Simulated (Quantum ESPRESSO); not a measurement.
# Bands by layer and vacuum level of the (110) face of bcc Ta (6-atom slab)

Wanted: the bands by layer, the work function or ionisation potential, and valence spectra of the (110) face of bcc Ta (6-atom slab). Spin–orbit coupling is left out of the bands unless a step names it.

Main program and level: Quantum ESPRESSO 7.5; DFT, PBEsol, plane waves, ultrasoft GBRV pseudopotentials, scalar-relativistic.

Report form: the programs' logs are mostly left out.

## 1. The structure

The structure is cubic, space group Im-3m (No. 229). The conventional cell has a = 3.303 Å, b = 3.303 Å, c = 3.303 Å, α = 90.00°, β = 90.00°, γ = 90.00°. Ta has 8 Ta at 2.86 Å nearest.

## 2. The crystal that the slab is cut from

The crystal itself, as given and without relaxation, is the reference for what the surface changes.

scf.in reads:

```
&control
  calculation = 'scf'
  prefix = 'pes'
  outdir = './tmp'
  pseudo_dir = './pp'
  tprnfor = .true.
  tstress = .true.
/
&system
  ibrav = 0
  nat = 1
  ntyp = 1
  ecutwfc = 40.0
  ecutrho = 200.0
  occupations = 'smearing'
  nbnd = 11
  smearing = 'fd'
  degauss = 0.00367
/
&electrons
  conv_thr = 6e-09
  mixing_beta = 0.5
  electron_maxstep = 120
/
ATOMIC_SPECIES
Ta 180.9479 ta_pbesol_v1.uspp.F.UPF
CELL_PARAMETERS angstrom
 -1.651280000 1.651280000 1.651280000
 1.651280000 -1.651280000 1.651280000
 1.651280000 1.651280000 -1.651280000
ATOMIC_POSITIONS crystal
Ta 0.000000000 0.000000000 0.000000000
K_POINTS automatic
10 10 10 0 0 0
```

Launch:

```console
OMP_NUM_THREADS=1 mpirun -n 4 pw.x -nk 4 -in scf.in > scf.out
```

Run time: 1.9 s. Hardware: 4 MPI ranks of Arm Neoverse V2, shared host; 7.1 s of CPU time.

This step gave:

```yaml
free_energy: -1928.6149 eV
fermi_energy: 18.46 eV
pressure: -4.354 GPa
```

At this lattice the functional leaves a pressure of -4.4 GPa, which narrows the bands against the functional's own equilibrium.

The run ends at a pressure of -4.35 GPa.

## 3. Relaxation

System of this step: Ta. The cell holds 6 atoms: 6 Ta. Its edges and angles: a = 2.860 Å, b = 4.671 Å, c = 24.676 Å, α = 90.0°, β = 90.0°, γ = 144.7°. It derives from Ta. How the cell was made: stoichiometric; both faces alike. Regions: L1, 1 atom (1 Ta); L2, 1 atom (1 Ta); L3, 1 atom (1 Ta); mid, 1 atom (1 Ta); rest, 2 atoms (2 Ta). Vacuum lies along c.

The cut or typed positions aren't at rest, and spectra shift with geometry, so the relaxation comes first. 2 atoms are held to stand for the bulk.

relax.in reads:

```
&control
  calculation = 'relax'
  prefix = 'pes'
  outdir = './tmp'
  pseudo_dir = './pp'
  tprnfor = .true.
  nstep = 45
  forc_conv_thr = 0.00117
/
&system
  ibrav = 0
  nat = 6
  ntyp = 1
  ecutwfc = 40.0
  ecutrho = 200.0
  occupations = 'smearing'
  nbnd = 47
  smearing = 'fd'
  degauss = 0.00367
/
&electrons
  conv_thr = 3.6e-08
  mixing_beta = 0.3
  electron_maxstep = 120
  mixing_mode = 'local-TF'
/
&ions
/
ATOMIC_SPECIES
Ta 180.9479 ta_pbesol_v1.uspp.F.UPF
CELL_PARAMETERS angstrom
 2.860100857 0.000000000 0.000000000
 -3.813467810 2.696528948 0.000000000
 0.000000000 0.000000000 24.676312856
ATOMIC_POSITIONS crystal
Ta 1.000000000 1.000000000 0.736589496
Ta 1.000000000 0.500000000 0.641953698
Ta 1.000000000 1.000000000 0.547317899 0 0 0
Ta 1.000000000 0.500000000 0.452682101 0 0 0
Ta 1.000000000 1.000000000 0.358046302
Ta 1.000000000 0.500000000 0.263410504
K_POINTS automatic
18 18 1 0 0 0
```

Launch:

```console
OMP_NUM_THREADS=1 mpirun -n 4 pw.x -nk 4 -in relax.in > relax.out
```

Run time: 26 min. Hardware: 4 MPI ranks.

The run was cut off at the time limit before the relaxation met all its tests.

## 4. Self-consistent run

The self-consistent run comes first.

scf.in reads:

```
&control
  calculation = 'scf'
  prefix = 'pes'
  outdir = './tmp'
  pseudo_dir = './pp'
  tprnfor = .true.
/
&system
  ibrav = 0
  nat = 6
  ntyp = 1
  ecutwfc = 40.0
  ecutrho = 200.0
  occupations = 'smearing'
  nbnd = 47
  smearing = 'fd'
  degauss = 0.00367
/
&electrons
  conv_thr = 3.6e-08
  mixing_beta = 0.3
  electron_maxstep = 120
  mixing_mode = 'local-TF'
/
ATOMIC_SPECIES
Ta 180.9479 ta_pbesol_v1.uspp.F.UPF
CELL_PARAMETERS angstrom
 2.860100680 0.000000000 0.000000000
 -3.813466620 2.696528660 0.000000000
 0.000000000 0.000000000 24.676310860
ATOMIC_POSITIONS crystal
Ta 1.000000000 1.000000000 0.733027300
Ta 1.000000000 0.500000000 0.643373880
Ta 1.000000000 1.000000000 0.547317900
Ta 1.000000000 0.500000000 0.452682100
Ta 1.000000000 1.000000000 0.356626120
Ta 1.000000000 0.500000000 0.266972700
K_POINTS automatic
22 22 1 0 0 0
```

Launch:

```console
OMP_NUM_THREADS=1 mpirun -n 4 pw.x -nk 4 -in scf.in > scf.out
```

The job ended after 8.8 min (4 MPI ranks; 35 min of CPU time).

Numbers from this step:

| Quantity | Value |
| --- | --- |
| free energy | -11569.1838 eV |
| Fermi energy | 8.587 eV |

## 5. Planar potential and vacuum level

pp.x writes the bare plus Hartree potential and average.x takes its planar mean, whose flat part in the vacuum is the vacuum level.

pp.in reads:

```
&inputpp
  prefix = 'pes'
  outdir = './tmp'
  filplot = 'v.dat'
  plot_num = 11
/
```

average.in reads:

```
1
v.dat
1.0
400
3
3.779
```

Launch:

```console
OMP_NUM_THREADS=1 pp.x -in pp.in > pp.out
OMP_NUM_THREADS=1 average.x < average.in > average.out
```

The job ended after 2 s (1 MPI rank).

Numbers from this step:

- work function, upper face: 4.800 eV
- work function, lower face: 4.800 eV

The planar mean, electrostatic potential oscillates, so the rows of the table below give means over windows of 2.31 Å about each position, cut where the curve ends. Its maxima inside the range that stand out by 2 % of the span (Å: eV): 7.7: -2.30, 10.0: -0.943, 12.3: -1.20, 14.7: -0.943, 17.0: -2.30. Its minima: 6.4: -7.92, 8.9: -7.64, 11.1: -7.54, 13.6: -7.54, 15.8: -7.64, 18.3: -7.92.

From the Fermi level. Table of planar mean, electrostatic potential by z; means over each step:

```
z (Å)  planar mean, electrostatic potential (eV)
 1.16                                       4.80
 3.46                                       4.67
 5.77                                      -2.96
 8.08                                      -5.80
10.39                                      -5.08
12.70                                      -5.21
15.01                                      -5.10
17.32                                      -5.88
19.63                                      0.929
21.94                                       4.78
24.25                                       4.80
```

## 6. Projected DOS and spectra

projwfc.x splits the states by atom and shell, which the spectra need, since each shell has its own cross section.

projwfc.in reads:

```
&projwfc
  prefix = 'pes'
  outdir = './tmp'
  filpdos = 'pes'
  ngauss = 0
  degauss = 0.01102
  DeltaE = 0.05
  Emin = -21.41
  Emax = 20.59
/
```

Launch:

```console
OMP_NUM_THREADS=1 mpirun -n 4 projwfc.x -in projwfc.in > projwfc.out
```

Elapsed: 11 s, on 4 MPI ranks.

This step gave:

```yaml
zero_of_energy: Fermi level
share_of_occupied_states_in_no_projected_shell: 0.0018 of the occupied states in the window
dos_at_the_fermi_level: 7.930 states/eV/cell
```

The DOS has structure finer than the step of the table below, so its rows give means over 0.5 eV, whole bins alone (the curve runs from -9.52 to 1.28 eV). Peaks (eV: height): total -2.92: 6.55, -1.42: 12.1, -0.42: 10.4; Ta 5d -2.92: 5.21, -1.42: 11.1, -0.42: 8.23; Ta 6p -4.12: 0.909, -0.42: 1.96; Ta 6s -5.72: 0.440, -4.12: 0.849, -0.52: 0.230.

DOS against E, zero at the Fermi level; means over each step; values in states/eV/cell:

| E (eV) | total | Ta 5d | Ta 6p | Ta 6s |
| --- | --- | --- | --- | --- |
| -8.5 | 0 | 0 | 0 | 0 |
| -8.0 | 0.0168 | 1.7e-5 | 0.00168 | 0.0152 |
| -7.5 | 0.189 | 5.8e-4 | 0.0371 | 0.151 |
| -7.0 | 0.389 | 0.00459 | 0.124 | 0.260 |
| -6.5 | 0.482 | 0.0125 | 0.195 | 0.275 |
| -6.0 | 0.708 | 0.0380 | 0.313 | 0.356 |
| -5.5 | 0.855 | 0.0765 | 0.399 | 0.379 |
| -5.0 | 1.22 | 0.207 | 0.548 | 0.465 |
| -4.5 | 2.27 | 0.878 | 0.746 | 0.645 |
| -4.0 | 3.79 | 2.14 | 0.849 | 0.804 |
| -3.5 | 4.66 | 3.21 | 0.775 | 0.674 |
| -3.0 | 6.22 | 4.86 | 0.786 | 0.569 |
| -2.5 | 3.88 | 3.22 | 0.410 | 0.248 |
| -2.0 | 3.07 | 2.70 | 0.274 | 0.0922 |
| -1.5 | 9.81 | 8.96 | 0.741 | 0.0915 |
| -1.0 | 8.48 | 7.46 | 0.900 | 0.112 |
| -0.5 | 9.73 | 7.73 | 1.75 | 0.201 |
| 0.0 | 8.00 | 6.21 | 1.61 | 0.149 |
| 0.5 | 4.97 | 3.71 | 1.13 | 0.0954 |
| 1.0 | 3.13 | 2.32 | 0.732 | 0.0611 |

This run's widths, added to any smearing of the DOS itself: Gaussian 0.3 eV, Lorentzian 0.2 eV plus 0.08 an eV of depth. Table of intensity by binding energy, zero at the Fermi level; values in % of the maximum within 13 eV:

```
binding energy (eV)  21.2 eV  150 eV  250 eV  1486.7 eV  8047.8 eV
               -1.0     2.94    3.04    3.03       2.96       3.05
               -0.5     6.61    6.82    6.78       6.64       6.81
                0.0     44.5    45.8    45.6       44.7       45.8
                0.5     88.5    91.1    90.4       88.6       90.3
                1.0     89.4    90.3    90.0       89.4       89.8
                1.5     91.4    91.4    91.4       91.4       91.4
                2.0     44.5    45.5    45.3       44.6       45.3
                2.5     42.2    44.1    44.0       42.8       44.6
                3.0     49.1    52.7    52.5       50.2       53.6
                3.5     37.2    42.0    41.7       38.7       43.0
                4.0     24.9    30.2    29.9       26.5       31.5
                4.5     13.3    18.1    17.9       14.8       19.3
                5.0     6.15    10.1    9.80       7.30       10.9
                5.5     3.34    6.58    6.35       4.28       7.24
                6.0     2.07    4.82    4.63       2.88       5.38
                6.5     1.37    3.58    3.43       2.02       4.03
                7.0    0.966    2.69    2.58       1.48       3.05
                7.5    0.710    1.80    1.74       1.04       2.04
                8.0    0.548    1.08    1.05      0.710       1.20
                8.5    0.444   0.711   0.695      0.524      0.769
                9.0    0.370   0.537   0.527      0.420      0.572
                9.5        -       -       -          -          -
```

Maxima picked by a test of local sharpness, so broad peaks and shoulders can be missing; peaks within 0.45 eV of a curve's cut are left out. Valence peaks, by row:

```csv
photon energy (eV),binding energy (eV),height (% of the maximum within 13 eV),main shell,its share (%)
21.2,2.947,49.41,Ta 5d,99.21
21.2,1.297,100,Ta 5d,99.56
21.2,0.5469,88.9,Ta 5d,99.1
150,2.947,52.88,Ta 5d,90.4
150,1.297,100,Ta 5d,97.37
150,0.5469,91.51,Ta 5d,94.97
250,2.947,52.7,Ta 5d,91.08
250,1.297,100,Ta 5d,97.58
250,0.5469,90.79,Ta 5d,95.38
1487,2.947,50.53,Ta 5d,96.63
1487,1.297,100,Ta 5d,99.02
1487,0.5469,88.9,Ta 5d,98.07
8048,2.947,53.74,Ta 5d,88.9
8048,1.297,100,Ta 5d,96.84
8048,0.4969,90.61,Ta 5d,93.85
```

Shapes are the site's partial DOS without matrix elements, which overweights lines from ligand s bands. Table of intensity, Ta L-beta5 by emission energy less the core level's binding energy, zero at the Fermi level; read off at these points:

| emission energy less the core level's binding energy (eV) | intensity, Ta L-beta5 (% of the unpolarised maximum) |
| --- | --- |
| -9.52 | 12.1 |
| -9.22 | 13.1 |
| -8.92 | 14.2 |
| -8.62 | 15.4 |
| -8.32 | 16.7 |
| -8.02 | 18.2 |
| -7.72 | 19.9 |
| -7.42 | 21.9 |
| -7.12 | 24.0 |
| -6.82 | 26.5 |
| -6.62 | 28.4 |
| -6.32 | 31.4 |
| -6.02 | 34.8 |
| -5.72 | 38.6 |
| -5.42 | 42.9 |
| -5.12 | 47.5 |
| -4.82 | 52.5 |
| -4.52 | 57.8 |
| -4.22 | 63.3 |
| -3.92 | 69.0 |
| -3.62 | 74.6 |
| -3.32 | 80.0 |
| -3.02 | 85.0 |
| -2.72 | 89.7 |
| -2.42 | 93.7 |
| -2.12 | 96.9 |
| -1.82 | 99.0 |
| -1.52 | 100.0 |
| -1.42 | 100.0 |
| -1.32 | 99.8 |
| -1.02 | 98.4 |
| -0.72 | 95.4 |
| -0.42 | 91.0 |
| -0.12 | 85.5 |
| -0.02 | 83.4 |
| 0.18 | 79.1 |
| 0.48 | 72.4 |
| 0.78 | 65.5 |
| 1.08 | 58.9 |
| 1.38 | 52.7 |

The spectra weight each projected shell by its atomic cross section (Dirac–Hartree–Slater) and angular factor, for linear light with the analyser at 54.7° from the polarisation. Broadening, on top of any smearing of the DOS itself: a Gaussian of 0.3 eV and a Lorentzian of 0.2 eV plus 0.08 times the binding energy (full widths), Fermi edge at 300 K. Each atom is damped by exp[−depth/(λ cos θ)], θ = 0° from the normal, λ from the universal curve. The files freeze Ta 4f, so the spectra stop above those lines. Curves are cut 10 eV under the photon energy, above any shell that the free atom's threshold puts out of reach, or at the lower edge of the window: 9.5 eV at 21.2 eV, 9.5 eV at 150 eV, 9.5 eV at 250 eV, 9.5 eV at 1486.7 eV and 9.5 eV at 8047.8 eV. Dipole terms alone, which is rough above 3 keV; no background, satellites or final-state effects.

How the area divides among the shells (%):

```
shell  21.2 eV  150 eV  250 eV  1486.7 eV  8047.8 eV
Ta 6s      0.1     6.6     6.2        2.1        7.6
Ta 6p      0.9     3.4     3.1        1.5        4.2
Ta 5d     99.0    90.0    90.6       96.4       88.3
```

Cross sections used, in Mb an electron:

```csv
shell,21.2 eV,150 eV,250 eV,1486.7 eV,8047.8 eV
Ta 6s,0.025,0.0056,0.0031,2.3e-4,1.1e-5
Ta 6p,0.22,0.0016,8.6e-4,8.8e-5,3.4e-6
Ta 5d,5.2,0.0093,0.0054,0.0012,1.6e-5
```

At the Fermi level the DOS is 7.93 states/eV a cell, and on the broadened curves Ta 5d holds 77 % of the total there.

(Continued in part 2 of 2.)

[Logs are printed without paths, hosts, clocks, repeated set-up lines and the standing remarks that a program may print on its own settings, such as how far it seeks lower states.]

[Hosts, paths, dates, database ids (printed as entryN), source tags and the programs' standing remarks are cut or masked in the printed files.]

[Maps of the electrostatic potential energy from the unnamed code leave out the sawtooth potential of an applied field or a dipole correction, so their vacuum need not be flat; work functions include it.]
